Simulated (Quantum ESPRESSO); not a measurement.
# Energy-loss spectra of LiF (Griceite) at finite momentum

What would EELS show for LiF (Griceite) at finite q?

Main program and level: Quantum ESPRESSO 7.5; DFT, PBE, plane waves with norm-conserving potentials (PseudoDojo), scalar-relativistic, Liouville-Lanczos linear response at finite momentum transfer.

Most raw output is cut from this account.

## Step 1: Set-up

Symmetry: Fm-3m, No. 225, cubic system. The conventional cell has a = 4.028 Å, b = 4.028 Å, c = 4.028 Å, α = 90.00°, β = 90.00°, γ = 90.00°. Nearest to F lie 6 Li at 2.01 Å. Li has 6 F at 2.01 Å nearest. Farther neighbours and most contacts between anions are not listed.

## Step 2: Ground state

The self-consistent density comes first; it also tells whether there is a gap, which decides the occupations and the need for a Drude term.

This step: DFT, PBE, plane waves with norm-conserving potentials (PseudoDojo), scalar-relativistic, ground state (Quantum ESPRESSO 7.5).

Input file scf.in:

```
&control
  calculation = 'scf'
  prefix = 'x'
  outdir = './tmp'
  pseudo_dir = './'
  verbosity = 'high'
/
&system
  ibrav = 0
  nat = 2
  ntyp = 2
  ecutwfc = 90
  occupations = 'smearing'
  smearing = 'fd'
  degauss = 0.003675
  nbnd = 9
/
&electrons
  conv_thr = 1e-09
  electron_maxstep = 100
/
ATOMIC_SPECIES
  F 1.0 F.upf
  Li 1.0 Li.upf
CELL_PARAMETERS angstrom
  0.000000000000 2.014000000000 2.014000000000
  2.014000000000 0.000000000000 2.014000000000
  2.014000000000 2.014000000000 0.000000000000
ATOMIC_POSITIONS crystal
  F 0.500000000000 0.500000000000 0.500000000000
  Li 0.000000000000 0.000000000000 0.000000000000
K_POINTS automatic
  10 10 10 0 0 0
```

Command:

```
$ mpirun -n 4 pw.x -nk 4 -in scf.in
```

Wall time 5.7 s (4 MPI ranks of Arm Neoverse N1, shared host); peak memory 0.05 GiB; 22 s of CPU time.

Read-outs, printed or worked out from the files:

| Quantity | Value |
| --- | --- |
| total energy | -63.98 Ry |
| gap on the k-mesh | 9.114 eV |
| direct gap on the mesh | 9.114 eV |

There is a gap, 9.11 eV on this mesh (points off the mesh can give less).

## Step 3: Ground state with the final occupations

The ground state once more, with the occupations that the first run showed to fit.

Edit scf.in of step 2 so:

```diff
@@ -12,6 +12,3 @@
   ecutwfc = 90
-  occupations = 'smearing'
-  smearing = 'fd'
-  degauss = 0.003675
-  nbnd = 9
+  occupations = 'fixed'
 /
```

Command:

```
$ mpirun -n 4 pw.x -nk 4 -in scf.in
```

Run time: 3.4 s. Hardware: 4 MPI ranks; peak memory 0.05 GiB; 13 s of CPU time.

## Step 4: Loss function, TDDFT

The inverse dielectric function at finite momentum is what electrons and inelastic X-rays measure.

This step: DFT, PBE, plane waves with norm-conserving potentials (PseudoDojo), scalar-relativistic, Liouville-Lanczos linear response at finite momentum transfer (Quantum ESPRESSO 7.5).

Input file eels.in:

```
&lr_input
  prefix = 'x'
  outdir = './tmp'
  restart = .false.
/
&lr_control
  calculator = 'lanczos'
  itermax = 300
  q1 = 0.13599
  q2 = 0.0
  q3 = 0.0
  approximation = 'TDDFT'
  pseudo_hermitian = .true.
/
```

Input file spectrum.in:

```
&lr_input
  prefix = 'x'
  outdir = './tmp'
  eels = .true.
  itermax0 = 300
  itermax = 20000
  extrapolation = 'osc'
  epsil = 0.02205
  units = 1
  start = 0.0
  end = 40
  increment = 0.08
/
```

Command:

```
$ mpirun -n 4 turbo_eels.x -nk 4 -in eels.in
$ turbo_spectrum.x -in spectrum.in
```

Wall time 3.5 min (4 MPI ranks); peak memory 0.11 GiB.

This step gave:

```
f-sum rule violated by                                    : 72.79 %
centre of weight of the strongest loss peak in the window : 24.09 eV
```

|q| = 0.30 Å⁻¹. The momentum lies along (1.00, 0.00, 0.00); sum at mesh points, not converged in k. The loss function −Im 1/ε(q,E), q = 0.30 Å⁻¹ by energy loss; read off at these points:

```tsv
energy loss (eV)	loss function −Im 1/ε(q,E), q = 0.30 Å⁻¹
0.0	0
1.0	6.2e-4
2.0	0.00127
3.0	0.00199
4.0	0.00282
5.0	0.00384
6.0	0.00519
7.0	0.00719
8.0	0.0108
9.0	0.0228
10.0	0.0762
11.0	0.139
12.0	0.207
13.0	0.265
14.0	0.299
15.0	0.312
16.0	0.316
17.0	0.325
18.0	0.346
19.0	0.389
20.0	0.466
21.0	0.597
22.0	0.810
23.0	1.11
24.0	1.32
24.2	1.32
25.0	1.18
26.0	0.858
27.0	0.595
28.0	0.434
29.0	0.341
30.0	0.290
31.0	0.266
32.0	0.260
33.0	0.271
34.0	0.298
35.0	0.339
36.0	0.392
37.0	0.444
38.0	0.474
38.2	0.476
39.0	0.464
40.0	0.418
```

## Step 5: Loss function, RPA

At finite momentum transfer the loss function −Im 1/ε shows plasmons and single-particle transitions.

Edit eels.in of step 4 so:

```diff
@@ -11,3 +11,3 @@
   q3 = 0.0
-  approximation = 'TDDFT'
+  approximation = 'RPA_with_CLFE'
   pseudo_hermitian = .true.
```

spectrum.in is that of step 4.

The job ended after 3.3 min (4 MPI ranks; peak memory 0.11 GiB).

Numbers from this step:

```
f-sum rule violated by                                    : 74.59 %
centre of weight of the strongest loss peak in the window : 24.31 eV
```

|q| = 0.30 Å⁻¹. The momentum lies along (1.00, 0.00, 0.00); sum at mesh points, not converged in k. Loss function −Im 1/ε(q,E), q = 0.30 Å⁻¹ against energy loss; read off at these points:

energy loss (eV), loss function −Im 1/ε(q,E), q = 0.30 Å⁻¹ and a bar from the least value:
```
      0.0       0.00 
      2.0       0.00 
      4.0       0.00 
      6.0       0.00 
      8.0       0.01 
     10.0       0.07 ##
     12.0       0.19 #####
     14.0       0.29 #######
     16.0       0.31 #######
     18.0       0.33 ########
     20.0       0.43 ##########
     22.0       0.72 #################
     24.0       1.23 #############################
     24.4       1.26 ##############################
     26.0       0.89 #####################
     28.0       0.44 ##########
     30.0       0.28 #######
     32.0       0.24 ######
     34.0       0.26 ######
     36.0       0.33 ########
     38.0       0.42 ##########
     40.0       0.41 ##########
```

The centre of weight of the strongest loss peak goes from 24.1 to 24.3 eV, at about the same cost.

## Step 6: What came out

| Quantity | Value |
| --- | --- |
| centre of weight of the strongest loss peak in the window (loss function, TDDFT, q = 0.30 per Å) | 24.1 eV |
| centre of weight of the strongest loss peak in the window (loss function, RPA, q = 0.30 per Å) | 24.3 eV |

The centre of weight of the loss peak changes by under 1 % in “loss function, RPA”. At q = 0.30 Å⁻¹ the loss function has distinct maxima near 24.1 eV and 38.2 eV. Heights and fine structure depend on the k-mesh and the broadening typed, and on the length of the Lanczos chain. The window ends at 40 eV, and stronger loss can lie above it. Excitons are missing, and the PBE gap shifts the onset of loss.

[Machine, clock, banner and «Message from routine» lines are left out of the logs.]

[Logs are printed without paths, hosts, clocks, repeated set-up lines and the standing remarks that a program may print on its own settings, such as how far it seeks lower states.]

[Hosts, paths, dates, database ids (printed as entryN), source tags and the programs' standing remarks are cut or masked in the printed files.]
